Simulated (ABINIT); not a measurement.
# A GW chain in ABINIT: K2Se (Fm-3m), part 3 of 3

Aim: the G0W0 gap of K2Se (Fm-3m) on LDA, step by step.

ABINIT 10.8.3; LDA and many-body steps on it, plane waves. Known limits of the many-body steps: not at the basis limit; no spin-orbit coupling; coarse k mesh.

So far. Step 4 (Empty states on the mesh, 2×2×2 mesh, 103 bands): On this mesh the gap is 1.896 eV. Step 5 (Screening, 2×2×2 mesh, 95 bands, screening to 106.1 eV): Local fields lower ε∞ by 18 %. On a Γ-centred mesh this coarse the value itself is usually too large, while a short band sum pulls it down.

### Step 6. Self-energy, 2×2×2 mesh, 95 bands, screening to 106.1 eV

The self-energy is evaluated for the states that the input lists, and the levels follow from it, in one-shot runs by the linearised quasiparticle equation.

This step: G0W0 on LDA, plane waves, norm-conserving pseudopotentials.

run.abi reads:

```
acell 3*1.0 Angstrom
rprim 
  0.000000000000 3.838000000000 3.838000000000
  3.838000000000 0.000000000000 3.838000000000
  3.838000000000 3.838000000000 0.000000000000
ntypat 2
znucl 19 34
natom 3
typat 1 1 2
xred 
  0.250000000000 0.250000000000 0.250000000000
  0.750000000000 0.750000000000 0.750000000000
  0.000000000000 0.000000000000 0.000000000000
pp_dirpath "pseudos"
pseudos "K.upf, Se.upf"
ecut 48
ngkpt 2 2 2
nshiftk 1
shiftk 0 0 0
kptopt 1
chksymbreak 0
istwfk *1
occopt 1
irdwfk 1
optdriver 4
nband 95
gwcalctyp 0
ecutsigx 48
symsigma 1
nkptgw 2
kptgw 
  0.5000000000 0.5000000000 0.0000000000
  0.0000000000 0.0000000000 0.0000000000
bdgw 
  20 23
  19 24
ecuteps 3.9
irdscr 1
ppmodel 1
indata_prefix "in"
outdata_prefix "out"
tmpdata_prefix "tmp"
```

The run is started by

```
$ OMP_NUM_THREADS=1 mpirun -n 4 abinit run.abi > log
```

Numbers of over 12 decimals in the logs are rounded to 6 here.

Log:

```text
.Version 10.8.3 of ABINIT. v10.8.2 released Aug 2026.

 Symmetries : space group Fm -3 m (#225); Bravais cF (face-center cubic)
[... echo of the input left out ...]
== DATASET  1 ==================================================================
-   mpi_nproc: 4, omp_nthreads: 1 (-1 if OMP is not activated)

--- !DatasetInfo
iteration_state: {dtset: 1, }
dimensions: {natom: 3, nkpt: 3, mband: 95, nsppol: 1, nspinor: 1, nspden: 1, mpw: 12150, }
cutoff_energies: {ecut:  48.0, pawecutdg:  -1.0, }
electrons: {nelect:   4.20000000E+01, charge:   0.00000000E+00, occopt:   1.00000000E+00, tsmear:   1.00000000E-02, }

 SIGMA: Calculation of the GW corrections

 Based on a program developped by R.W. Godby, V. Olevano, G. Onida, and L. Reining.
 Incorporated in ABINIT by V. Olevano, G.-M. Rignanese, and M. Torrent.
.Using double precision arithmetic ; gwpc =  8

[... cell and pseudopotentials left out ...]
--------------------------------------------------------------------------------

 ==== K-mesh for the wavefunctions ====
 Number of points in the irreducible wedge :     3
[... list of points left out ...]
 Together with 48 symmetry operations and time-reversal symmetry
 yields     8 points in the full Brillouin Zone.

 ==== Q-mesh for screening function ====
 Number of points in the irreducible wedge :     3
[... list of points left out ...]
 Together with 48 symmetry operations and time-reversal symmetry
 yields     8 points in the full Brillouin Zone.

 vcoul_init : cutoff-mode = AUXILIARY_FUNCTION
 q-points for optical limit:   1
     1)      0.000010    0.000020    0.000030
 setmesh: FFT mesh size selected  =    64x   64x   64
          total number of points  =       262144

 Number of electrons calculated from density =   42.0000; Expected =   42.0000
 average of density, n =  0.055044
 r_s =    1.6308
 omega_plasma =   22.6313 [eV]

 === KS Band Gaps ===
  >>>> For spin  1
   Minimum direct gap =   2.0370 [eV], located at k-point      :   0.0000  0.0000  0.0000
   Fundamental gap    =   1.8954 [eV], Top of valence bands at :   0.5000  0.5000  0.0000
                                       Bottom of conduction at :   0.0000  0.0000  0.0000
 SIGMA fundamental parameters:
 PLASMON POLE MODEL  1
 number of plane-waves for SigmaX                12039
 number of plane-waves for SigmaC and W            283
 number of plane-waves for wavefunctions         12039
 number of bands                                    95
 number of independent spin polarizations            1
 number of spinorial components                      1
 number of k-points in IBZ                           3
 number of q-points in IBZ                           3
 number of symmetry operations                      48
 number of k-points in BZ                            8
 number of q-points in BZ                            8
 number of frequencies for dSigma/dE                 9
 frequency step for dSigma/dE [eV]                0.25
 number of omega for Sigma on real axis              0
 max omega for Sigma on real axis  [eV]           0.00
 zcut for avoiding poles [eV]                     0.10

 EPSILON^-1 parameters (SCR file):
 dimension of the eps^-1 matrix on file            283
 dimension of the eps^-1 matrix used               283
 number of plane-waves for wavefunctions         12039
 number of bands                                    95
 number of q-points in IBZ                           3
 number of frequencies                               2
 number of real frequencies                          1
 number of imag frequencies                          1

 matrix elements of self-energy operator (all in [eV])

 Perturbative Calculation

--- !SelfEnergy_ee
iteration_state: {dtset: 1, }
kpoint     : [   0.500,    0.500,    0.000, ]
spin       : 1
KS_gap     :    3.186
QP_gap     :    4.254
Delta_QP_KS:    1.067
data: !SigmaeeData |
     Band     E0 <VxcDFT>   SigX SigC(E0)      Z dSigC/dE  Sig(E)    E-E0       E
       20   1.333 -12.865 -15.166   1.897   0.794  -0.259 -13.186  -0.322   1.011
       21   1.333 -12.865 -15.166   1.897   0.794  -0.259 -13.186  -0.322   1.011
       22   4.519  -6.138  -2.411  -2.837   0.838  -0.193  -5.392   0.746   5.265
       23   6.073  -8.433  -3.605  -3.077   0.830  -0.205  -6.980   1.453   7.526

--- !SelfEnergy_ee
iteration_state: {dtset: 1, }
kpoint     : [   0.000,    0.000,    0.000, ]
spin       : 1
KS_gap     :    2.037
QP_gap     :    3.214
Delta_QP_KS:    1.177
data: !SigmaeeData |
     Band     E0 <VxcDFT>   SigX SigC(E0)      Z dSigC/dE  Sig(E)    E-E0       E
       19   1.191 -12.522 -14.767   1.877   0.793  -0.261 -12.814  -0.292   0.899
       20   1.191 -12.522 -14.767   1.877   0.793  -0.261 -12.814  -0.292   0.899
       21   1.191 -12.522 -14.767   1.877   0.793  -0.261 -12.814  -0.292   0.899
       22   3.228  -7.106  -3.228  -2.819   0.836  -0.196  -6.220   0.886   4.114
       23   6.490  -8.961  -3.837  -3.058   0.831  -0.204  -7.245   1.716   8.205
       24   6.490  -8.961  -3.837  -3.058   0.831  -0.204  -7.245   1.716   8.205

== END DATASET(S) ==============================================================
================================================================================

 -outvars: echo values of variables after computation  --------
           etotal      0.0000000000E+00
            nband          95
             nkpt           3
          spgroup         225
 [... the other variables as echoed above ...]

 Calculation completed.
```

Elapsed: 8.7 s, on 4 MPI ranks of Arm Neoverse V1, shared host; peak memory 1.2 GiB; 34 s of CPU time.

This step gave:

```
G0W0 gap on the points computed              : 3.103 eV
starting gap on the mesh                     : 1.896 eV
k of the valence top                         : 0.5, 0.5, 0
k of the conduction bottom                   : 0, 0, 0
Z at the valence top                         : 0.794
Z at the conduction bottom                   : 0.836
least direct G0W0 gap on the computed points : 3.215 eV
```

The gap on the mesh goes from 1.90 eV to 3.10 eV, a correction of +1.21 eV.

Limits: finite bands, cutoff and mesh; no spin-orbit coupling; coarse k mesh. v1 is the top filled band, c1 the lowest empty one. Levels before and after the correction, in eV, zero at the valence-band top of each column:

```tsv
	conduction bottom	valence top
Kohn-Sham	1.90	0.00
G0W0	3.10	0.00
```

```tsv
	level	energy (eV)
Kohn-Sham	(0.5 0.5 0) v2-v1	0.000
Kohn-Sham	(0.5 0.5 0) c1	3.187
Kohn-Sham	(0.5 0.5 0) c2	4.740
Kohn-Sham	Γ v3-v1	-0.141
Kohn-Sham	Γ c1	1.896
Kohn-Sham	Γ c2-c3	5.157
G0W0	(0.5 0.5 0) v2-v1	0.000
G0W0	(0.5 0.5 0) c1	4.254
G0W0	(0.5 0.5 0) c2	6.515
G0W0	Γ v3-v1	-0.112
G0W0	Γ c1	3.103
G0W0	Γ c2-c3	7.194
```

### Step 7. Where the time went

Times are wall times on the hardware named with each run, good to a factor of about two.

```tsv
step	time	share	memory (GiB)
ground state	58 s	23 %	0.55
bands along the symmetry lines	2 min	47 %	0.6
empty states on the mesh	46 s	19 %	0.36
screening	18 s	7 %	1.3
self-energy	8.7 s	4 %	1.2
```

### Step 8. Results

| Quantity | Value |
| --- | --- |
| LDA gap | 1.90 eV, indirect |
| G0W0 gap on the mesh | 3.10 eV |
| GW settings | 2×2×2 mesh, 95 bands, screening to 106.1 eV, Godby-Needs plasmon pole |
| known limits | not at the basis limit; no spin-orbit coupling; coarse k mesh |

G0W0 moves the gap on the mesh from 1.90 eV to 3.10 eV (+1.21 eV), with Z of 0.79 and 0.84 at the edges. Local fields lower the RPA ε∞ on this mesh from 5.56 to 4.53; a Γ-centred mesh this coarse tends to raise both, most where the direct gap is narrow, while a short band sum lowers them. Only 2 of the mesh's irreducible points were corrected, so a valley elsewhere could overtake. The dearest step here is «bands along the symmetry lines». Bands and cutoff are finite, so the gap is not at the basis limit. The miss can reach some tenths of an eV and take either sign; the mesh is an error of its own. In the G0W0 run levels were corrected at 2 k points alone, so a gap called «on the mesh» is the least over those, and an edge elsewhere would be missed. The 2×2×2 mesh is coarse for this cell, which bears on the long-range parts of exchange and screening. The many-body steps are scalar-relativistic: spin-orbit coupling is not in them.

[Paths, hosts, dates, memory and timing lines, banners, echoed tables and standing remarks are left out of the program output.]

[Logs are printed without paths, hosts, clocks, repeated set-up lines and the standing remarks that a program may print on its own settings, such as how far it seeks lower states.]

[Runs of the session that timed out or met a known fault of the program may be left out.]

[Hosts, paths, dates, database ids (printed as entryN), source tags and the programs' standing remarks are cut or masked in the printed files.]

[G0W0 gaps are taken among the corrected bands and points alone; a level outside them can change the order at an edge.]

[Where the unnamed code stands beside ABINIT at settings called matched, ABINIT's density can come from a denser mesh and the files from another edition; pairs whose starting gaps differed by over 0.03 eV were left out, so agreement reads better than it is.]
